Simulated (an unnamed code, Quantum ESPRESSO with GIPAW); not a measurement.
# KHF2: reducing one 1H shielding tensor by hand

A GIPAW calculation (LDA, plane-wave PAW, Quantum ESPRESSO with GIPAW in a patched development version; no macroscopic shape term) gives this shielding tensor, in ppm and Cartesian axes, for one H site of KHF2 (atom 7; centred between two F; site symmetry mmm):

```
     14.196      -23.623        0.000
    -23.623       14.196        0.000
      0.000        0.000      -11.216
```

The cell is the I4/mcm form of a database entry, hydrogen atoms relaxed, static and at 0 K.

To turn shieldings into shifts, lines fitted to measured solids are used. 1H: δ = (29.11 − σ) / 1.186, zero at TMS, fitted to 8 measured values, from Ca(OH)2, CsH2PO4, LiBH4, LiH, MgH2, NaH and NaOH, with a scatter of 0.63 ppm r.m.s., with σ taken with the shape term of a sphere (7.9 ppm here). Kinds of site that fitted badly were split off after the misses were seen, so the scatter is that of the points kept.

**Task.** Find the isotropic shielding, the principal values, span and skew, and the reduced anisotropy and asymmetry, and turn them into shifts.

1. The isotropic value is a third of the trace: (14.196 + 14.196 − 11.216) / 3 = 5.73 ppm.

2. Line positions depend to first order on the symmetric part alone, (σ + σᵀ)/2, which here differs from the tensor by rounding at most. Less the isotropic value it is

```
      8.471      -23.623        0.000
    -23.623        8.471        0.000
      0.000        0.000      -16.941
```

3. For this traceless matrix D, let p = tr(D²)/6 = 257.8 and q = det(D)/2 = 4119. With φ = arccos(q / p^(3/2)) / 3 = 1.84°, the eigenvalues are 2√p cos(φ + 120°·m): 32.09, -15.15 and -16.94. So σ11 = -11.22, σ22 = -9.43 and σ33 = 37.82 ppm.

4. Span Ω = σ33 − σ11 = 49.04 ppm. Skew κ = 3(σ_iso − σ22)/Ω = 0.93.

5. In the Haeberlen order, zz is the value farthest from σ_iso (37.82), yy the nearest (-9.43). The reduced anisotropy is σ_zz − σ_iso = 32.09 ppm and η = (σ_yy − σ_xx)/(σ_zz − σ_iso) = 0.06.

6. On the shift scale δ = (29.11 − σ − 7.93) / 1.186: δ_iso = 13.04 ppm, δ11 = 27.32, δ22 = 25.82, δ33 = -14.03 ppm. From the shielding alone, a static powder pattern of a rigid site has its edges at δ11 and δ33 and its peak at δ22; dipolar couplings among these abundant spins would blur it. The line's scatter, 0.63 ppm, is the least error to expect on δ_iso. The slope was fitted to isotropic values, so its use on principal values is an assumption. The sphere's term is a rough estimate taken as isotropic; its anisotropy can move the principal values by a few ppm, most in hexagonal and trigonal cells, where this build's susceptibility is unreliable.

Measured cost of this study's runs, whether or not they are used above (LDA, KHF2, 8 atoms, k-mesh 4×4×4, cutoff 55 Ry), all on 4 MPI ranks of Arm Neoverse V2, shared host:

| program | run | wall time |
| --- | --- | --- |
| Quantum ESPRESSO's pw.x | SCF | 14 s |
| Quantum ESPRESSO's gipaw.x | NMR shieldings | 2.5 min |

Each time is that of one step. Some steps read the files of earlier runs, which need not all be listed here.

[Banner, clock, file and message-heading lines were taken out of the pw.x and gipaw.x logs.]

[Logs are printed without paths, hosts, clocks, repeated set-up lines and the standing remarks that a program may print on its own settings, such as how far it seeks lower states.]

[Hosts, paths, dates, database ids (printed as entryN), source tags and the programs' standing remarks are cut or masked in the printed files.]

[This study's Quantum ESPRESSO runs used a patched development version (8.0dev).]
